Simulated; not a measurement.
# Si3NiP4: unfolded bands, part 2 of 2

Aim: the bands of Si3NiP4 unfolded onto the small cell's zone, to see what the superstructure does to them.

DFT, LDA, plane-wave PAW, default files, scalar-relativistic.

So far: The starting structure; Unfolding onto the small cell.

## (2) Unfolding onto the small cell (continued)

Peaks of A(k,E) at the labelled points: for each region the eleven nearest the zero at most, each over 6 % of that point's highest, and the highest may be left out; weight and spread sum the levels within three half widths or 0.3 eV, so near peaks share levels. Peaks of the spectral function, the first 40 of 56 rows:

| point | weight on | E (eV) | A (1/eV) | weight near the peak | rms spread of levels (eV) |
| --- | --- | --- | --- | --- | --- |
| Γ | total | -3.08 | 4.795 | 3.578 | 0.11 |
| Γ | total | -2.28 | 1.075 | 0.396 | 0 |
| Γ | total | -1.66 | 1.08 | 0.893 | 0.301 |
| Γ | total | 0 | 3.811 | 3.451 | 0.29 |
| Γ | total | 0.52 | 2.076 | 3.158 | 0.285 |
| Γ | total | 2.2 | 8.619 | 6.454 | 0.102 |
| X | total | -6.18 | 1.026 | 0.563 | 0.016 |
| X | total | -5.4 | 1.316 | 0.744 | 0.09 |
| X | total | -4.12 | 5.054 | 3.089 | 0 |
| X | total | -3.14 | 1.472 | 0.976 | 0.118 |
| X | total | -2.26 | 1.526 | 0.801 | 0 |
| X | total | -1.66 | 0.99 | 1.252 | 0.29 |
| X | total | -0.42 | 1.961 | 1.54 | 0.198 |
| X | total | 0 | 1.502 | 2.317 | 0.401 |
| X | total | 0.64 | 2.885 | 2.026 | 0.091 |
| X | total | 2.26 | 0.744 | 0.47 | 0.08 |
| X | total | 3.42 | 0.345 | 0.179 | 0.013 |
| U | total | -5.98 | 2.919 | 1.815 | 0.081 |
| U | total | -4.2 | 2.11 | 2.229 | 0.246 |
| U | total | -3.72 | 2.09 | 2.33 | 0.274 |
| U | total | -1.94 | 1.353 | 1.457 | 0.245 |
| U | total | -1.58 | 1.367 | 1.896 | 0.342 |
| U | total | -1.1 | 1.121 | 1.276 | 0.228 |
| U | total | -0.1 | 0.693 | 0.307 | 0 |
| U | total | 0.78 | 2.253 | 1.361 | 0 |
| U | total | 2.24 | 0.494 | 0.306 | 0.173 |
| U | total | 3.68 | 2.656 | 2.137 | 0.194 |
| K | total | -4.82 | 1.077 | 0.929 | 0.24 |
| K | total | -4.02 | 2.031 | 1.586 | 0.201 |
| K | total | -3.34 | 1.101 | 0.939 | 0.31 |
| K | total | -1.96 | 1.879 | 1.078 | 0.008 |
| K | total | -1.16 | 1.431 | 0.912 | 0.081 |
| K | total | -0.26 | 0.702 | 0.32 | 0 |
| K | total | 0.9 | 2.325 | 1.641 | 0.201 |
| K | total | 2.58 | 1.053 | 0.809 | 0.247 |
| K | total | 3.34 | 0.746 | 0.474 | 0.132 |
| L | total | -5.18 | 0.323 | 0.184 | 0.136 |
| L | total | -3.26 | 4.168 | 3.696 | 0.153 |
| L | total | -1.92 | 1.15 | 0.986 | 0.192 |
| L | total | -1.56 | 1.198 | 0.986 | 0.192 |

Edge weights, by row:

| state (among the solved points) | E (eV) | k1 | k2 | k3 | weight |
| --- | --- | --- | --- | --- | --- |
| valence top | 0 | 0 | 0 | 0 | 0.511 |
| valence top | 0 | 0.75 | 0.5 | 0.25 | 0.18 |
| valence top | 0 | 0.25 | 0.5 | 0.75 | 0.18 |
| valence top | 0 | 0.5 | 0 | 0.5 | 0.13 |
| conduction bottom | 0.294 | 0.667 | 0 | 0.667 | 0.608 |
| conduction bottom | 0.294 | 0.167 | 0 | 0.167 | 0.252 |
| conduction bottom | 0.294 | 0.917 | 0.5 | 0.417 | 0.07 |
| conduction bottom | 0.294 | 0.417 | 0.5 | 0.917 | 0.07 |

The DOS has structure finer than the step of the table below, so its rows give means over 1 eV, whole bins alone (the curve runs from -15.9 to 3.47 eV). Peaks (eV: height): total -4.0: 7.39, -3.1: 16.1, -1.9: 9.54, -1.7: 10.8; P 3p -4.5: 3.81, -4.2: 4.28, -3.3: 5.04, -3.1: 8.13; Ni 3d -3.1: 5.39, -1.9: 7.70, -1.7: 8.76, -1.2: 3.25; Si 3p -5.9: 2.06, -3.1: 2.26, 2.1: 2.08, 2.8: 2.19; P 3s -11.2: 3.50, -8.6: 0.626, 2.1: 0.697.

* holds the states left over by the projection beside any projected weight of its own. Table of DOS by E, zero at the valence-band maximum; means over each step; 7 of 8 lines; values in states/eV/cell:

| E (eV) | total | P 3p | Ni 3d | Si 3p | P 3s | Si 3s | Ni 4p* |
| --- | --- | --- | --- | --- | --- | --- | --- |
| -15 | 0.00325 | 6.1e-5 | 0 | 4.7e-5 | 0.00150 | 0.00127 | 0 |
| -14 | 0.961 | 0.0605 | 0.00171 | 0.0869 | 0.428 | 0.324 | 1.7e-4 |
| -13 | 2.02 | 0.165 | 0.0110 | 0.307 | 0.937 | 0.552 | 6.8e-4 |
| -12 | 3.17 | 0.170 | 0.0261 | 0.672 | 1.72 | 0.486 | 0.00901 |
| -11 | 1.85 | 0.0274 | 0.0229 | 0.503 | 1.20 | 0.0472 | 0.0107 |
| -10 | 0 | 0 | 0 | 0 | 0 | 0 | 0 |
| -9 | 1.88 | 0.748 | 0.0120 | 0.193 | 0.166 | 0.737 | 0.0152 |
| -8 | 2.20 | 0.873 | 0.0296 | 0.306 | 0.307 | 0.646 | 0.0200 |
| -7 | 1.53 | 0.667 | 0.0541 | 0.264 | 0.212 | 0.257 | 0.0138 |
| -6 | 2.57 | 1.40 | 0.0970 | 0.722 | 0.136 | 0.111 | 0.0202 |
| -5 | 4.64 | 2.58 | 0.231 | 1.44 | 0.142 | 0.126 | 0.0428 |
| -4 | 6.67 | 3.77 | 1.02 | 1.51 | 0.116 | 0.0727 | 0.0740 |
| -3 | 4.51 | 2.30 | 1.48 | 0.608 | 0.0307 | 0.0144 | 0.0590 |
| -2 | 4.04 | 0.183 | 3.24 | 0.358 | 0.0194 | 0.116 | 0.115 |
| -1 | 4.96 | 1.32 | 2.42 | 0.458 | 0.252 | 0.142 | 0.354 |
| 0 | 1.10 | 0.437 | 0.381 | 0.101 | 0.0477 | 0.0242 | 0.105 |
| 1 | 3.14 | 0.673 | 0.249 | 0.990 | 0.384 | 0.353 | 0.470 |
| 2 | 5.14 | 1.38 | 0.213 | 1.51 | 0.476 | 0.602 | 0.906 |

This run's widths, added to any smearing of the DOS itself: Gaussian 0.2 eV, Lorentzian 0.05 eV plus 0.03 an eV of depth. The intensity by binding energy, zero at the valence-band maximum; values in % of the maximum within 13 eV:

| binding energy (eV) | 21.2 eV | 60 eV | 150 eV | 1486.7 eV | 5950 eV |
| --- | --- | --- | --- | --- | --- |
| -1.0 | 0.546 | 0.471 | 0.424 | 0.575 | 0.349 |
| -0.5 | 0.875 | 0.771 | 0.704 | 0.911 | 0.501 |
| 0.0 | 4.06 | 3.17 | 2.92 | 3.60 | 1.67 |
| 0.5 | 45.1 | 37.7 | 35.0 | 42.4 | 19.0 |
| 1.0 | 50.2 | 53.1 | 50.2 | 61.2 | 30.0 |
| 1.5 | 26.7 | 39.3 | 38.6 | 41.1 | 13.6 |
| 2.0 | 43.7 | 76.3 | 76.2 | 77.5 | 21.4 |
| 2.5 | 7.02 | 7.32 | 6.95 | 7.70 | 2.79 |
| 3.0 | 53.1 | 36.4 | 32.8 | 36.2 | 10.4 |
| 3.5 | 92.9 | 55.1 | 47.9 | 56.7 | 21.0 |
| 4.0 | 76.5 | 36.2 | 28.7 | 39.3 | 20.4 |
| 4.5 | 57.4 | 23.3 | 16.9 | 26.9 | 18.2 |
| 5.0 | 52.1 | 20.4 | 14.2 | 25.2 | 19.5 |
| 5.5 | 42.6 | 16.0 | 10.8 | 20.5 | 16.8 |
| 6.0 | 34.1 | 13.2 | 8.87 | 18.6 | 17.6 |
| 6.5 | 20.6 | 8.80 | 5.80 | 17.8 | 22.9 |
| 7.0 | 14.8 | 6.67 | 4.28 | 14.8 | 19.6 |
| 7.5 | 17.0 | 7.91 | 4.86 | 19.7 | 27.2 |
| 8.0 | 19.7 | 9.06 | 5.39 | 23.7 | 33.2 |
| 8.5 | 31.1 | 13.9 | 8.07 | 37.3 | 52.5 |
| 9.0 | 14.1 | 6.45 | 3.74 | 17.9 | 25.4 |
| 9.5 | 2.92 | 1.71 | 1.01 | 4.92 | 7.20 |
| 10.0 | 1.28 | 1.28 | 0.749 | 4.11 | 6.33 |
| 10.5 | 0.960 | 1.97 | 1.12 | 7.03 | 11.2 |
| 11.0 | 2.18 | 7.86 | 4.41 | 29.8 | 48.5 |
| 11.5 | - | 15.7 | 8.71 | 60.2 | 98.8 |
| 12.0 | - | 13.9 | 7.67 | 53.1 | 86.5 |
| 12.5 | - | 12.1 | 6.66 | 46.4 | 75.4 |
| 13.0 | - | 8.74 | 4.78 | 33.7 | 54.7 |
| 13.5 | - | 7.42 | 4.03 | 29.2 | 47.7 |
| 14.0 | - | 4.59 | 2.48 | 18.7 | 30.9 |
| 14.5 | - | 1.84 | 0.998 | 7.47 | 12.4 |
| 15.0 | - | 0.708 | 0.394 | 2.73 | 4.45 |
| 15.5 | - | 0.421 | 0.238 | 1.56 | 2.52 |

Maxima picked by a test of local sharpness, so broad peaks and shoulders can be missing; peaks within 0.45 eV of a curve's cut are left out. Valence peaks, by row:

| photon energy (eV) | binding energy (eV) | height (% of the maximum within 13 eV) | main shell | its share (%) |
| --- | --- | --- | --- | --- |
| 21.2 | 8.608 | 32.63 | P 3p | 67.58 |
| 21.2 | 6.558 | 20.86 | P 3p | 76.86 |
| 21.2 | 5.908 | 39.08 | P 3p | 81.61 |
| 21.2 | 5.358 | 46.78 | P 3p | 81.89 |
| 21.2 | 3.208 | 100 | P 3p | 72.43 |
| 21.2 | 1.808 | 56.43 | Ni 3d | 79.44 |
| 21.2 | 0.7078 | 52.09 | P 3p | 54.82 |
| 60 | 11.41 | 15.91 | P 3s | 70.27 |
| 60 | 8.608 | 14.55 | Si 3s | 38.11 |
| 60 | 6.608 | 9.036 | P 3p | 40.61 |
| 60 | 5.908 | 15.02 | P 3p | 49.4 |
| 60 | 3.208 | 67.16 | Ni 3d | 68.33 |
| 60 | 1.808 | 100 | Ni 3d | 95.11 |
| 60 | 1.208 | 56.16 | Ni 3d | 84.68 |
| 150 | 11.41 | 8.851 | P 3s | 68.47 |
| 150 | 8.608 | 8.422 | P 3p | 40.2 |
| 150 | 6.558 | 5.944 | P 3p | 41.38 |
| 150 | 5.908 | 10.11 | P 3p | 48.35 |
| 150 | 3.208 | 60.33 | Ni 3d | 77.76 |
| 150 | 1.808 | 100 | Ni 3d | 97.24 |
| 150 | 1.208 | 53.77 | Ni 3d | 90.42 |
| 1487 | 11.41 | 60.95 | P 3s | 87.4 |
| 1487 | 8.608 | 39.2 | Si 3s | 58.06 |
| 1487 | 6.608 | 18.77 | P 3s | 34.47 |
| 1487 | 5.908 | 20.31 | P 3p | 37 |
| 1487 | 5.358 | 22.57 | P 3p | 40.01 |
| 1487 | 3.208 | 67.04 | Ni 3d | 66.14 |
| 1487 | 1.858 | 100 | Ni 3d | 91.6 |
| 1487 | 1.158 | 63.84 | Ni 3d | 70.79 |
| 5950 | 11.41 | 100 | P 3s | 90.07 |
| 5950 | 8.608 | 55.3 | Si 3s | 65.63 |
| 5950 | 6.608 | 24.38 | P 3s | 44.87 |
| 5950 | 5.908 | 18.3 | P 3s | 41.81 |
| 5950 | 5.358 | 18.39 | P 3s | 37.28 |
| 5950 | 4.958 | 19.85 | P 3s | 37.61 |
| 5950 | 4.158 | 21.47 | P 3s | 27.4 |
| 5950 | 3.658 | 21.98 | P 3p | 25.96 |
| 5950 | 1.858 | 25.62 | Ni 3d | 63.19 |
| 5950 | 1.108 | 30.67 | P 3s | 44.03 |

Shapes are the site's partial DOS without matrix elements, which overweights lines from ligand s bands. The intensity by emission energy less the core level's binding energy, zero at the valence-band maximum; read off at these points; 7 of 11 lines; values in % of the unpolarised maximum:

| emission energy less the core level's binding energy (eV) | Ni L-alpha | P K-beta | P K-beta, E along x | P K-beta, E along y | P K-beta, E along z | P L2,3 | Si K-beta |
| --- | --- | --- | --- | --- | --- | --- | --- |
| -15.50 | 0.194 | 0.773 | 0.775 | 0.775 | 0.767 | 2.35 | 2.18 |
| -15.00 | 0.223 | 1.05 | 1.06 | 1.06 | 1.04 | 4.69 | 3.25 |
| -14.50 | 0.268 | 1.63 | 1.64 | 1.64 | 1.59 | 12.0 | 5.54 |
| -14.00 | 0.348 | 2.62 | 2.66 | 2.66 | 2.55 | 25.4 | 9.83 |
| -13.50 | 0.473 | 3.78 | 3.82 | 3.82 | 3.70 | 39.6 | 15.9 |
| -13.00 | 0.647 | 4.69 | 4.69 | 4.69 | 4.70 | 53.1 | 23.2 |
| -12.50 | 0.859 | 5.20 | 5.14 | 5.14 | 5.32 | 72.0 | 32.2 |
| -12.00 | 1.06 | 5.04 | 4.96 | 4.96 | 5.20 | 90.9 | 40.7 |
| -11.50 | 1.15 | 4.24 | 4.18 | 4.18 | 4.36 | 98.7 | 43.1 |
| -11.00 | 0.996 | 3.50 | 3.47 | 3.47 | 3.56 | 61.9 | 31.1 |
| -10.50 | 0.762 | 3.58 | 3.55 | 3.55 | 3.64 | 19.2 | 15.9 |
| -10.00 | 0.714 | 5.06 | 4.99 | 4.99 | 5.18 | 6.75 | 9.56 |
| -9.50 | 0.844 | 9.60 | 9.45 | 9.45 | 9.90 | 5.44 | 9.99 |
| -9.00 | 1.15 | 18.9 | 18.7 | 18.7 | 19.4 | 10.7 | 16.1 |
| -8.50 | 1.55 | 26.5 | 26.4 | 26.4 | 26.8 | 17.5 | 23.0 |
| -8.00 | 1.96 | 26.2 | 26.3 | 26.3 | 26.1 | 17.5 | 24.1 |
| -7.50 | 2.46 | 24.5 | 24.5 | 24.5 | 24.7 | 14.9 | 23.9 |
| -7.00 | 3.21 | 26.4 | 25.7 | 25.7 | 27.7 | 12.8 | 27.0 |
| -6.50 | 4.29 | 33.6 | 32.8 | 32.8 | 35.2 | 11.6 | 37.3 |
| -6.00 | 5.91 | 46.1 | 46.4 | 46.4 | 45.6 | 9.42 | 57.5 |
| -5.50 | 8.34 | 59.9 | 61.0 | 61.0 | 57.8 | 8.54 | 78.4 |
| -5.00 | 12.5 | 72.5 | 73.1 | 73.1 | 71.3 | 8.45 | 92.4 |
| -4.50 | 20.9 | 85.1 | 84.6 | 84.6 | 86.2 | 7.43 | 99.1 |
| -4.00 | 36.7 | 97.5 | 96.6 | 96.6 | 99.2 | 6.98 | 98.2 |
| -3.73 | 46.9 | 99.9 | 99.1 | 99.1 | 102 | 6.44 | 92.3 |
| -3.50 | 53.3 | 96.2 | 95.8 | 95.8 | 96.9 | 5.45 | 83.0 |
| -3.00 | 51.3 | 65.6 | 66.7 | 66.7 | 63.3 | 2.47 | 52.7 |
| -2.50 | 55.3 | 30.9 | 31.6 | 31.6 | 29.6 | 1.06 | 29.9 |
| -2.00 | 90.4 | 20.0 | 20.0 | 20.0 | 20.2 | 2.33 | 30.9 |
| -1.73 | 99.8 | 21.0 | 20.9 | 20.9 | 21.4 | 4.58 | 33.6 |
| -1.50 | 96.7 | 24.2 | 24.3 | 24.3 | 24.2 | 7.88 | 34.2 |
| -1.00 | 77.9 | 33.0 | 34.1 | 34.1 | 31.0 | 13.9 | 31.9 |
| -0.50 | 51.6 | 31.0 | 32.9 | 32.9 | 27.4 | 9.50 | 22.6 |
| 0.00 | 23.2 | 16.8 | 18.1 | 18.1 | 14.1 | 2.57 | 10.6 |
| 0.50 | 8.80 | 6.71 | 7.18 | 7.18 | 5.76 | 0.411 | 4.62 |
| 1.00 | 4.42 | 3.42 | 3.58 | 3.58 | 3.10 | 0.194 | 2.73 |

Shapes are the site's partial DOS without matrix elements, which overweights lines from ligand s bands. Emission peaks, by row:

| line | energy (eV) | height (%) |
| --- | --- | --- |
| Ni L-alpha | -3.308 | 55.3 |
| Ni L-alpha | -1.708 | 100 |
| P K-beta | -8.308 | 27.17 |
| P K-beta | -3.758 | 100 |
| P K-beta | -0.8078 | 34.37 |
| P K-beta, E along x | -8.308 | 27.13 |
| P K-beta, E along x | -3.758 | 99.11 |
| P K-beta, E along x | -0.7578 | 35.84 |
| P K-beta, E along y | -8.308 | 27.13 |
| P K-beta, E along y | -3.758 | 99.11 |
| P K-beta, E along y | -0.7578 | 35.84 |
| P K-beta, E along z | -8.358 | 27.25 |
| P K-beta, E along z | -3.758 | 101.8 |
| P K-beta, E along z | -0.8578 | 31.58 |
| P L2,3 | -11.61 | 100 |
| P L2,3 | -8.308 | 18.22 |
| P L2,3 | -0.9578 | 14.02 |
| Si K-beta | -11.66 | 43.75 |
| Si K-beta | -8.158 | 24.2 |
| Si K-beta | -4.258 | 100 |
| Si K-beta | -1.508 | 34.25 |
| Si K-beta, E along x | -11.66 | 43.92 |
| Si K-beta, E along x | -4.308 | 99.85 |
| Si K-beta, E along x | -1.508 | 34.35 |
| Si K-beta, E along y | -11.66 | 43.92 |
| Si K-beta, E along y | -4.308 | 99.85 |
| Si K-beta, E along y | -1.508 | 34.35 |
| Si K-beta, E along z | -11.61 | 43.45 |
| Si K-beta, E along z | -8.158 | 25.16 |
| Si K-beta, E along z | -4.208 | 100.4 |
| Si K-beta, E along z | -1.508 | 34.07 |
| Si L2,3 | -12.56 | 58.03 |
| Si L2,3 | -8.558 | 100 |
| Si L2,3 | -1.108 | 16.44 |

Broadened DOS, unweighted empty DOS against E, zero at the valence-band maximum; read off at these points:

| E (eV) | broadened DOS, unweighted empty DOS (states/eV/cell) |
| --- | --- |
| -0.93 | 0 |
| -0.83 | 0 |
| -0.73 | 0 |
| -0.63 | 0 |
| -0.53 | 8.6e-6 |
| -0.43 | 6.1e-5 |
| -0.33 | 3.5e-4 |
| -0.23 | 0.00170 |
| -0.13 | 0.00681 |
| -0.03 | 0.0228 |
| 0.07 | 0.0640 |
| 0.17 | 0.153 |
| 0.27 | 0.312 |
| 0.37 | 0.555 |
| 0.47 | 0.878 |
| 0.57 | 1.26 |
| 0.67 | 1.69 |
| 0.77 | 2.16 |
| 0.87 | 2.64 |
| 1.07 | 3.54 |
| 1.17 | 3.90 |
| 1.27 | 4.18 |
| 1.37 | 4.40 |
| 1.47 | 4.59 |
| 1.57 | 4.78 |
| 1.67 | 4.97 |
| 1.77 | 5.18 |
| 1.87 | 5.36 |
| 1.97 | 5.46 |
| 2.07 | 5.43 |
| 2.17 | 5.27 |
| 2.27 | 5.04 |
| 2.37 | 4.84 |
| 2.47 | 4.72 |
| 2.57 | 4.70 |
| 2.67 | 4.73 |
| 2.77 | 4.78 |
| 2.87 | 4.79 |

Recipe: projected DOS times atomic cross section and asymmetry factor (linear light, 10° from the polarisation), occupied states only, Fermi edge at 300 K, a Lorentzian width of 0.05 eV growing by 0.03 eV per eV of binding energy, and a resolution of 0.2 eV. Curves are cut 10 eV under the photon energy, above any shell that the free atom's threshold puts out of reach, or at the lower edge of the window: 11.2 eV at 21.2 eV, 16 eV at 60 eV, 16 eV at 150 eV, 16 eV at 1486.7 eV and 16 eV at 5950 eV. A star in tables and legends marks shells that hold the states left over by the projection (1.9 % of the filled ones), a stand-in for orbitals that the files don't project on. Matrix elements of the solid and inelastic losses aren't modelled, nor non-dipole terms, which matter above 3 keV.

How the area divides among the shells (%):

| shell | 21.2 eV | 60 eV | 150 eV | 1486.7 eV | 5950 eV |
| --- | --- | --- | --- | --- | --- |
| Ni 4s | 0.2 | 0.3 | 0.2 | 1.7 | 4.8 |
| Ni 3d | 19.4 | 53.0 | 66.4 | 31.8 | 5.7 |
| P 3s | 1.7 | 11.4 | 7.6 | 33.9 | 58.2 |
| P 3p | 66.8 | 20.5 | 16.5 | 12.9 | 4.5 |
| Si 3s | 3.9 | 6.1 | 3.7 | 15.6 | 25.2 |
| Si 3p | 7.0 | 8.7 | 5.5 | 3.5 | 1.1 |

Cross sections used, in Mb an electron:

| shell | 21.2 eV | 60 eV | 150 eV | 1486.7 eV | 5950 eV |
| --- | --- | --- | --- | --- | --- |
| Ni 4s | 0.034 | 0.043 | 0.015 | 3.6e-4 | 1.9e-5 |
| Ni 3d | 0.56 | 1.1 | 0.45 | 6.8e-4 | 3.0e-6 |
| P 3s | 0.075 | 0.18 | 0.054 | 7.5e-4 | 2.4e-5 |
| P 3p | 0.40 | 0.17 | 0.052 | 1.6e-4 | 1.5e-6 |
| Si 3s | 0.13 | 0.15 | 0.041 | 5.3e-4 | 1.6e-5 |
| Si 3p | 0.15 | 0.13 | 0.034 | 8.8e-5 | 7.5e-7 |

States with weight above 0.08 nearest the zero at Γ of the zone, within the window kept, -8.8 to 3.8 eV (levels that the program groups as degenerate share a row):

| E (eV) | weight, total | spin |
| --- | --- | --- |
| -1.65 | 0.25 | down |
| -1.65 | 0.25 | up |
| -0.42 | 0.40 | down |
| -0.42 | 0.40 | up |
| 0.00 | 1.02 | down |
| 0.00 | 1.02 | up |
| 0.50 | 0.30 | down |
| 0.50 | 0.30 | up |
| 0.69 | 0.26 | down |
| 0.69 | 0.26 | up |

States with weight above 0.08 nearest the zero at X of the zone, within the window kept, -8.8 to 3.8 eV (levels that the program groups as degenerate share a row):

| E (eV) | weight, total | spin |
| --- | --- | --- |
| -1.65 | 0.23 | down |
| -1.65 | 0.23 | up |
| -0.42 | 0.51 | down |
| -0.42 | 0.51 | up |
| 0.00 | 0.26 | down |
| 0.00 | 0.26 | up |
| 0.50 | 0.39 | down |
| 0.50 | 0.39 | up |
| 0.69 | 0.62 | down |
| 0.69 | 0.62 | up |

The starting moments died away, so the state found is non-magnetic.

## (3) Results

```yaml
least_gap_of_the_main_run_on_its_meshes_and_path: 0.29 eV
valence_top_among_the_solved_points: 0.00 eV, weight 0.51 at (0.00, 0.00, 0.00) of the small cell's zone
conduction_bottom_among_the_solved_points: 0.29 eV, weight 0.61 at (0.67, 0.00, 0.67) of the small cell's zone
weight_of_the_stored_levels_near_the_edges_6_ev_each_way_at_most_held_by_levels_of_under_half_a_state: 56 %, in 26.1 levels a point
strongest_listed_peak_within_13_ev_of_the_zero_at_1486p7_ev: 1.9 eV binding, mostly Ni 3d
strongest_listed_peak_within_13_ev_of_the_zero_at_21p2_ev: 3.2 eV binding, mostly P 3p
ni_3d_centre_of_the_filled_part: -2.27 eV (9.0 states an atom)
```

In words: In Si3NiP4, 13 % of the unfolded weight of the stored levels near the edges (6 eV each way at most) lies in levels of weight 0.8 or more, which follow one band of the small cell, and 56 % in levels under 0.5 (counting the strongest levels, 40 or so a point); close or degenerate levels can share a band's weight without a visible splitting, and the cell has a gap of 0.29 eV. At 21.2 eV the valence spectrum has its highest listed peaks within 10.8 eV at 0.7 eV (P 3p), 1.8 eV (Ni 3d), 3.2 eV (P 3p), 5.4 eV (P 3p) and 5.9 eV (P 3p). At 1486.7 eV the valence spectrum has its highest listed peaks within 13 eV at 1.2 eV (Ni 3d), 1.9 eV (Ni 3d), 3.2 eV (Ni 3d), 8.6 eV (Si 3s) and 11.4 eV (P 3s). The shell named is the one with most of the intensity, cross sections included, not always the one with most states there. In the main run, from 1486.7 eV towards hard X-rays the P 3s share grows by 24 points, as its cross section falls more slowly with photon energy than those of the shells it gains on. Semilocal Kohn–Sham gaps are too small. The cell isn't relaxed at this level (forces up to 0.35 eV/Å). The small cell is a construct: the lattice that results if the sites told apart by the superstructure are taken as alike. No such crystal need exist. Point labels of the unfolded spectra are those of the small cell's ideal zone; band tables of other cells use their own zones, and a strained cell shifts the points a little. In an ordered cell, fractional weights come from the new period, which folds the small cell's bands onto each other and mixes them.

Cost of the run (SCF, states at listed k-points, bands and DOS, LDA, spin-polarised, Si3NiP4, 8 atoms, k-mesh 8×8×8, cutoff 420 eV, dense mesh 10×10×10): 30 s of wall time on 4 threads of Intel Xeon 6975P-C (Granite Rapids), shared host.

[Logs are printed without paths, hosts, clocks, repeated set-up lines and the standing remarks that a program may print on its own settings, such as how far it seeks lower states.]

[Hosts, paths, dates, database ids (printed as entryN), source tags and the programs' standing remarks are cut or masked in the printed files.]

[Maps of the electrostatic potential energy from the program leave out the sawtooth potential of an applied field or a dipole correction, so their vacuum need not be flat; work functions include it.]
